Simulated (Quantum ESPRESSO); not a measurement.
# Monolayer H-MoS2: surface electronic structure, part 9 of 10

How far below the vacuum do the levels of monolayer H-MoS2 lie, and where along the normal do they sit?

What experiments report for this system:
- Band energy, valence band maximum at K above that at Gamma: 0.16 eV (scanning tunnelling spectroscopy; monolayer grown on HOPG; 77 K; Difference of STS thresholds assigned to K and Gamma; monolayer on graphite). “Determination of band alignment in the single-layer MoS2/WSe2 heterojunction”, 2015, pmc:4518320.
- Spin–orbit splitting, valence band splitting at K: 144 meV (ARPES, EDC fit, hv=31 eV; MBE-grown epitaxial monolayer islands on graphene/Ir(111); 20 K; From a fit to the energy distribution curve at K; supported on graphene/Ir(111)). “Narrow photoluminescence peak of epitaxial MoS2 on graphene/Ir(111)”, 2018, arxiv:1809.01886.
- Work function, bare monolayer, from secondary electron cutoff: 4.5 eV (UPS secondary electron cutoff; CVD monolayer on sapphire, annealed in vacuum; CVD monolayer on sapphire, annealed at 300 °C; work function depends on doping and residual contamination). “Type‐I Energy Level Alignment at the PTCDA—Monolayer MoS2 Interface Promotes Resonance Energy Transfer and Luminescence Enhancement”, 2021, pmc:8224443.

Quantum ESPRESSO 7.5; DFT, PBE, plane waves, ultrasoft GBRV pseudopotentials, scalar-relativistic (the session's first sound run).

So far. Step 2 (The crystal that the slab is cut from: self-consistent …): At this level the gap is 0.96 eV on the k-mesh of the self-consistent run, which can miss the band edges.

### 10. With spin–orbit coupling: self-consistent run

This step: DFT, PBE, plane waves, norm-conserving PseudoDojo pseudopotentials, with spin-orbit coupling (Quantum ESPRESSO 7.5).

Spin–orbit coupling splits and shifts levels of heavy atoms, so the bands are solved again with spinors.

Input file scf.in:

```
&control
  calculation = 'scf'
  prefix = 'pes'
  outdir = './tmp'
  pseudo_dir = './pp'
  tprnfor = .true.
/
&system
  ibrav = 0
  nat = 3
  ntyp = 2
  ecutwfc = 80.0
  ecutrho = 320.0
  occupations = 'smearing'
  nbnd = 42
  smearing = 'fd'
  degauss = 0.00147
  noncolin = .true.
  lspinorb = .true.
/
&electrons
  conv_thr = 3e-09
  mixing_beta = 0.3
  electron_maxstep = 120
  mixing_mode = 'local-TF'
/
ATOMIC_SPECIES
S 32.0600 S.upf
Mo 95.9500 Mo.upf
CELL_PARAMETERS angstrom
 3.152601260 0.000000000 0.000000000
 -1.576300630 2.730232780 0.000000000
 0.000000000 0.000000000 18.081150000
ATOMIC_POSITIONS crystal
S 0.000000000 0.000000000 0.586607180
Mo 0.666666670 0.333333330 0.499942170
S 0.000000000 0.000000000 0.413280580
K_POINTS automatic
12 12 1 0 0 0
```

On the command line:

```console
OMP_NUM_THREADS=1 mpirun -n 8 pw.x -nk 8 -in scf.in > scf.out
```

Output:

```text
[banner, memory and clock lines left out]
Program PWSCF v.7.5 starts

          URL

     Message from routine setup:
     using ibrav=0 with symmetry is DISCOURAGED, use correct ibrav instead

     G-vector sticks info

     bravais-lattice index     =            0
     lattice parameter (alat)  =       5.9576  a.u.
     unit-cell volume          =    1050.2468 (a.u.)^3
     number of atoms/cell      =            3
     number of atomic types    =            2
     number of electrons       =        26.00
     number of Kohn-Sham states=           42
     kinetic-energy cutoff     =      80.0000  Ry
     charge density cutoff     =     320.0000  Ry
     scf convergence threshold =      3.0E-09
     mixing beta               =       0.3000
     number of iterations used =            8  local-TF  mixing
     Exchange-correlation= PBE
                           (   1   4   3   4   0   0   0)
     Non magnetic calculation with spin-orbit

     celldm(1)=   5.957553  celldm(2)=   0.000000  celldm(3)=   0.000000
     celldm(4)=   0.000000  celldm(5)=   0.000000  celldm(6)=   0.000000

     crystal axes: (cart. coord. in units of alat)
               a(1) = (   1.000000   0.000000   0.000000 )
               a(2) = (  -0.500000   0.866025   0.000000 )
               a(3) = (   0.000000   0.000000   5.735311 )

     reciprocal axes: (cart. coord. in units 2 pi/alat)
               b(1) = (  1.000000  0.577350 -0.000000 )
               b(2) = (  0.000000  1.154701  0.000000 )
               b(3) = (  0.000000 -0.000000  0.174358 )

     PseudoPot. # 1 for S  read from file:
     ./pp/S.upf
     Pseudo is Norm-conserving + core correction, Zval =  6.0
     Generated using ONCVPSP code by D. R. Hamann
     Using radial grid of 1146 points, 10 beta functions with:
                l(1) =   0
                l(2) =   0
                l(3) =   1
                l(4) =   1
                l(5) =   1
                l(6) =   1
                l(7) =   2
                l(8) =   2
                l(9) =   2
               l(10) =   2

     PseudoPot. # 2 for Mo read from file:
     ./pp/Mo.upf
     Pseudo is Norm-conserving + core correction, Zval = 14.0
     Generated using ONCVPSP code by D. R. Hamann
     Using radial grid of 1640 points, 10 beta functions with:
                l(1) =   0
                l(2) =   0
                l(3) =   1
                l(4) =   1
                l(5) =   1
                l(6) =   1
                l(7) =   2
                l(8) =   2
                l(9) =   2
               l(10) =   2

     atomic species   valence    mass     pseudopotential
     S                 6.00    32.06000     S ( 1.00)
     Mo               14.00    95.95000     Mo( 1.00)

      6 Sym. Ops. (no inversion) found

   Cartesian axes

     site n.     atom                  positions (alat units)
         1        S      tau(   1) = (   0.0000000   0.0000000   3.3643749  )
         2        Mo     tau(   2) = (   0.5000000   0.2886751   2.8673240  )
         3        S      tau(   3) = (   0.0000000   0.0000000   2.3702928  )

     number of k points=    19  Fermi-Dirac smearing, width (Ry)=  0.0015
                       cart. coord. in units 2pi/alat
        k(    1) = (   0.0000000   0.0000000   0.0000000), wk =   0.0069444
        k(    2) = (   0.0000000   0.0962250   0.0000000), wk =   0.0416667
        k(    3) = (   0.0000000   0.1924501   0.0000000), wk =   0.0416667
        k(    4) = (   0.0000000   0.2886751   0.0000000), wk =   0.0416667
        k(    5) = (   0.0000000   0.3849002   0.0000000), wk =   0.0416667
        k(    6) = (   0.0000000   0.4811252   0.0000000), wk =   0.0416667
        k(    7) = (   0.0000000  -0.5773503   0.0000000), wk =   0.0208333
        k(    8) = (   0.0833333   0.1443376   0.0000000), wk =   0.0416667
        k(    9) = (   0.0833333   0.2405626   0.0000000), wk =   0.0833333
        k(   10) = (   0.0833333   0.3367877   0.0000000), wk =   0.0833333
        k(   11) = (   0.0833333   0.4330127   0.0000000), wk =   0.0833333
        k(   12) = (   0.0833333   0.5292377   0.0000000), wk =   0.0833333
        k(   13) = (   0.1666667   0.2886751   0.0000000), wk =   0.0416667
        k(   14) = (   0.1666667   0.3849002   0.0000000), wk =   0.0833333
        k(   15) = (   0.1666667   0.4811252   0.0000000), wk =   0.0833333
        k(   16) = (   0.1666667   0.5773503   0.0000000), wk =   0.0416667
        k(   17) = (   0.2500000   0.4330127   0.0000000), wk =   0.0416667
        k(   18) = (   0.2500000   0.5292377   0.0000000), wk =   0.0833333
        k(   19) = (   0.3333333   0.5773503   0.0000000), wk =   0.0138889

     Dense  grid:   101355 G-vectors     FFT dimensions: (  36,  36, 200)

     Initial potential from superposition of free atoms

     starting charge      25.9985, renormalised to      26.0000

     negative rho (up, down):  2.171E-05 0.000E+00
     Starting wfcs are   36 randomized atomic wfcs +    6 random wfcs

     per-process dynamical memory:   179.2 Mb

     Self-consistent Calculation

     iteration #  1     ecut=    80.00 Ry     beta= 0.30
     Davidson diagonalization with overlap
     ethr =  1.00E-02,  avg # of iterations =  6.9

     total energy              =    -184.91449391 Ry
     estimated scf accuracy    <       0.43321608 Ry

     iteration #  2     ecut=    80.00 Ry     beta= 0.30
     Davidson diagonalization with overlap
     ethr =  1.67E-03,  avg # of iterations =  1.3

     total energy              =    -184.86325402 Ry
     estimated scf accuracy    <       0.17339651 Ry

     iteration #  3     ecut=    80.00 Ry     beta= 0.30
     Davidson diagonalization with overlap
     ethr =  6.67E-04,  avg # of iterations =  3.0

     total energy              =    -184.88722821 Ry
     estimated scf accuracy    <       0.02134379 Ry

     iteration #  4     ecut=    80.00 Ry     beta= 0.30
     Davidson diagonalization with overlap
     ethr =  8.21E-05,  avg # of iterations =  6.1

     total energy              =    -184.88360941 Ry
     estimated scf accuracy    <       0.02310428 Ry

     iteration #  5     ecut=    80.00 Ry     beta= 0.30
     Davidson diagonalization with overlap
     ethr =  8.21E-05,  avg # of iterations =  2.0

     total energy              =    -184.88763756 Ry
     estimated scf accuracy    <       0.00141605 Ry

     iteration #  6     ecut=    80.00 Ry     beta= 0.30
     Davidson diagonalization with overlap
     ethr =  5.45E-06,  avg # of iterations =  6.7

     total energy              =    -184.88724795 Ry
     estimated scf accuracy    <       0.00114945 Ry

     iteration #  7     ecut=    80.00 Ry     beta= 0.30
     Davidson diagonalization with overlap
     ethr =  4.42E-06,  avg # of iterations =  4.1

     total energy              =    -184.88748326 Ry
     estimated scf accuracy    <       0.00033159 Ry

     iteration #  8     ecut=    80.00 Ry     beta= 0.30
     Davidson diagonalization with overlap
     ethr =  1.28E-06,  avg # of iterations =  5.4

     negative rho (up, down):  1.126E-04 0.000E+00

     total energy              =    -184.88724935 Ry
     estimated scf accuracy    <       0.00069733 Ry

     iteration #  9     ecut=    80.00 Ry     beta= 0.30
     Davidson diagonalization with overlap
     ethr =  1.28E-06,  avg # of iterations =  3.7

     negative rho (up, down):  4.601E-04 0.000E+00

     total energy              =    -184.88744834 Ry
     estimated scf accuracy    <       0.00006620 Ry

     iteration # 10     ecut=    80.00 Ry     beta= 0.30
     Davidson diagonalization with overlap
     ethr =  2.55E-07,  avg # of iterations =  5.6

     negative rho (up, down):  3.539E-04 0.000E+00

     total energy              =    -184.88744923 Ry
     estimated scf accuracy    <       0.00001965 Ry

     iteration # 11     ecut=    80.00 Ry     beta= 0.30
     Davidson diagonalization with overlap
     ethr =  7.56E-08,  avg # of iterations =  3.2

     negative rho (up, down):  2.357E-05 0.000E+00

     total energy              =    -184.88745066 Ry
     estimated scf accuracy    <       0.00000357 Ry

     iteration # 12     ecut=    80.00 Ry     beta= 0.30
     Davidson diagonalization with overlap
     ethr =  1.37E-08,  avg # of iterations =  6.9

     negative rho (up, down):  9.935E-06 0.000E+00

     total energy              =    -184.88745167 Ry
     estimated scf accuracy    <       0.00000010 Ry

     iteration # 13     ecut=    80.00 Ry     beta= 0.30
     Davidson diagonalization with overlap
     ethr =  3.92E-10,  avg # of iterations =  4.8

     total energy              =    -184.88745182 Ry
     estimated scf accuracy    <       0.00000005 Ry

     iteration # 14     ecut=    80.00 Ry     beta= 0.30
     Davidson diagonalization with overlap
     ethr =  2.00E-10,  avg # of iterations =  1.7

     negative rho (up, down):  2.747E-07 0.000E+00

     total energy              =    -184.88745185 Ry
     estimated scf accuracy    <          8.6E-09 Ry

     iteration # 15     ecut=    80.00 Ry     beta= 0.30
     Davidson diagonalization with overlap
     ethr =  3.32E-11,  avg # of iterations =  2.3

     End of self-consistent calculation

          k = 0.0000 0.0000 0.0000 ( 12799 PWs)   bands (ev):

   -61.1365 -61.1365 -36.8644 -36.8644 -34.4446 -34.4446 -34.2709 -34.2709
   -14.5013 -14.5013 -13.1915 -13.1915  -6.0155  -6.0155  -2.9383  -2.9383
    -2.8718  -2.8718  -2.1786  -2.1786  -1.8193  -1.8193  -1.7338  -1.7338
    -0.4036  -0.4036   2.4765   2.4765   2.5560   2.5560   2.7591   2.7591
     2.7619   2.7619   5.0572   5.0572   5.3208   5.3208   5.9812   5.9812
     6.4173   6.4173

          k = 0.0000 0.0962 0.0000 ( 12777 PWs)   bands (ev):

   -61.1337 -61.1337 -36.8718 -36.8718 -34.4480 -34.4480 -34.2893 -34.2893
   -14.3948 -14.3948 -13.1472 -13.1472  -5.8942  -5.8942  -3.1432  -3.1432
    -2.7935  -2.7935  -2.6305  -2.6305  -1.9465  -1.9465  -1.4871  -1.4871
    -0.4475  -0.4475   2.3696   2.3697   2.4630   2.4631   2.6323   2.6323
     2.7165   2.7165   5.2315   5.2315   5.4587   5.4587   6.2928   6.2928
     6.7266   6.7266

          k = 0.0000 0.1925 0.0000 ( 12739 PWs)   bands (ev):

   -61.1259 -61.1259 -36.8926 -36.8926 -34.4609 -34.4609 -34.3344 -34.3344
   -14.0919 -14.0919 -13.0212 -13.0212  -5.5895  -5.5895  -3.6801  -3.6801
    -3.2853  -3.2853  -2.4850  -2.4849  -2.3402  -2.3401  -1.4175  -1.4174
    -0.6628  -0.6628   1.9829   1.9830   2.3170   2.3171   2.3709   2.3709
     3.1220   3.1220   5.6517   5.6517   5.8593   5.8593   6.7661   6.7661
     7.7395   7.7395

          k = 0.0000 0.2887 0.0000 ( 12729 PWs)   bands (ev):

   -61.1153 -61.1153 -36.9223 -36.9223 -34.4942 -34.4942 -34.3775 -34.3775
[...]
8.3106   8.3106

          k = 0.0000 0.3849 0.0000 ( 12679 PWs)   bands (ev):

[...]
8.1332   8.1332

          k = 0.0000 0.4811 0.0000 ( 12660 PWs)   bands (ev):

[...]
8.4705   8.4705

          k = 0.0000-0.5774 0.0000 ( 12634 PWs)   bands (ev):

[...]
8.6711   8.6711

          k = 0.0833 0.1443 0.0000 ( 12749 PWs)   bands (ev):

[...]
7.4618   7.4656

          k = 0.0833 0.2406 0.0000 ( 12703 PWs)   bands (ev):

[...]
8.4673   8.4675

          k = 0.0833 0.3368 0.0000 ( 12703 PWs)   bands (ev):

[...]
8.2289   8.2357

          k = 0.0833 0.4330 0.0000 ( 12666 PWs)   bands (ev):

[...]
8.4749   8.4825

          k = 0.0833 0.5292 0.0000 ( 12649 PWs)   bands (ev):

[...]
8.7257   8.7292

          k = 0.1667 0.2887 0.0000 ( 12739 PWs)   bands (ev):

[...]
8.6568   8.6700

          k = 0.1667 0.3849 0.0000 ( 12692 PWs)   bands (ev):

[...]
8.6023   8.6050

          k = 0.1667 0.4811 0.0000 ( 12666 PWs)   bands (ev):

[...]
9.2226   9.3016

          k = 0.1667 0.5774 0.0000 ( 12660 PWs)   bands (ev):

[...]
9.1434   9.1762

          k = 0.2500 0.4330 0.0000 ( 12670 PWs)   bands (ev):

[...]
9.0140   9.0436

          k = 0.2500 0.5292 0.0000 ( 12656 PWs)   bands (ev):

[...]
-4.1819  -4.1723  -3.5781  -3.5349  -3.4248  -3.3849  -2.3392  -2.3343
    -0.5794  -0.4527   1.6799   1.7000   2.8057   2.8213   2.9957   3.1248
     4.4916   4.5627   6.7097   6.7595   7.8750   7.9464   8.9795   8.9861
     9.6119   9.6326

          k = 0.3333 0.5774 0.0000 ( 12666 PWs)   bands (ev):

   -61.0886 -61.0886 -37.0094 -36.9842 -34.6043 -34.5526 -34.4895 -34.4730
   -12.2918 -12.2333 -12.2293 -12.2272  -5.8230  -5.8161  -4.9984  -4.9629
    -4.4812  -4.4221  -3.8941  -3.8751  -3.2715  -3.2216  -2.5435  -2.5202
    -0.3966  -0.2506   1.4547   1.4575   2.6965   2.7290   3.2335   3.3759
     4.6538   4.7375   6.9151   7.0354   7.2713   7.2744   9.2748   9.2830
    10.1604  10.1895

     the Fermi energy is     0.3030 ev

!    total energy              =    -184.88745185 Ry
     estimated scf accuracy    <          2.9E-10 Ry
     smearing contrib. (-TS)   =      -0.00000000 Ry
     internal energy E=F+TS    =    -184.88745185 Ry

     The total energy is F=E-TS. E is the sum of the following terms:
     one-electron contribution =    -975.66357202 Ry
     hartree contribution      =     488.81698197 Ry
     xc contribution           =     -33.38213489 Ry
     ewald contribution        =     335.34127309 Ry

     convergence has been achieved in  15 iterations

     Forces acting on atoms (cartesian axes, Ry/au):

     atom    1 type  1   force =     0.00000000    0.00000000    0.00543995
     atom    2 type  2   force =     0.00000000    0.00000000    0.00003712
     atom    3 type  1   force =     0.00000000    0.00000000   -0.00547707

     Total force =     0.007720     Total SCF correction =     0.000028

     XML data file, charge density, pseudopotentials, collected wavefunctions

                                        0.00s GPU  (     213 calls)
```

Wall time 3 min (8 MPI ranks of Arm Neoverse N1, shared host).

This step gave:

* free energy: -2515.5219 eV
* Fermi energy: 0.3030 eV
* gap on the k-mesh: 1.705 eV

### 11. With spin–orbit coupling: planar potential

pp.x writes the bare plus Hartree potential and average.x takes its planar mean, whose flat part in the vacuum is the vacuum level.

Input file pp.in:

```
&inputpp
  prefix = 'pes'
  outdir = './tmp'
  filplot = 'v.dat'
  plot_num = 11
/
```

Input file average.in:

```
1
v.dat
1.0
400
3
3.779
```

On the command line:

```console
OMP_NUM_THREADS=1 pp.x -in pp.in > pp.out
OMP_NUM_THREADS=1 average.x < average.in > average.out
```

Output:

```text
[banner, memory and clock lines left out]
Program POST-PROC v.7.5 starts

          URL

     ./tmp/pes.save/

     IMPORTANT: XC functional enforced from input :
     Exchange-correlation= PBE
                           (   1   4   3   4   0   0   0)
     Any further DFT definition will be discarded
     Please, verify this is what you really want

     G-vector sticks info

     Calling punch_plot, plot_num =  11
     Writing data to file  v.dat
     Message from routine chdens:
     namelist plot not found or invalid, exiting
```

Run time: 2 s. Hardware: 1 MPI rank.

Numbers from this step:

```
ionisation potential, upper face                                    : 5.840 eV
upper vacuum level less the lowest empty level (Kohn–Sham affinity) : 4.135 eV
ionisation potential, lower face                                    : 5.840 eV
```

From the valence-band maximum. The planar mean, electrostatic potential by z:

```
z (Å)  planar mean, electrostatic potential (eV)
  0.0                                       5.84
  0.5                                       5.84
  1.0                                       5.84
  1.5                                       5.84
  2.0                                       5.84
  2.5                                       5.84
  3.0                                       5.84
  3.5                                       5.84
  4.0                                       5.84
  4.5                                       5.84
  5.0                                       5.82
  5.5                                       5.74
  6.0                                       5.34
  6.5                                       3.42
  7.0                                      -4.83
  7.5                                      -13.8
  8.0                                      -6.87
  8.5                                      -11.6
  9.0                                      -32.1
  9.5                                      -14.9
 10.0                                      -6.06
 10.5                                      -13.4
 11.0                                      -6.93
 11.5                                       2.73
 12.0                                       5.20
 12.5                                       5.71
 13.0                                       5.81
 13.5                                       5.83
 14.0                                       5.84
 14.5                                       5.84
 15.0                                       5.84
 15.5                                       5.84
 16.0                                       5.84
 16.5                                       5.84
 17.0                                       5.84
 17.5                                       5.84
 18.0                                       5.84
```

(Part 9 of 10 ends here.)

[Logs are printed without paths, hosts, clocks, repeated set-up lines and the standing remarks that a program may print on its own settings, such as how far it seeks lower states.]

[Hosts, paths, dates, database ids (printed as entryN), source tags and the programs' standing remarks are cut or masked in the printed files.]

[Maps of the electrostatic potential energy from the unnamed code leave out the sawtooth potential of an applied field or a dipole correction, so their vacuum need not be flat; work functions include it.]
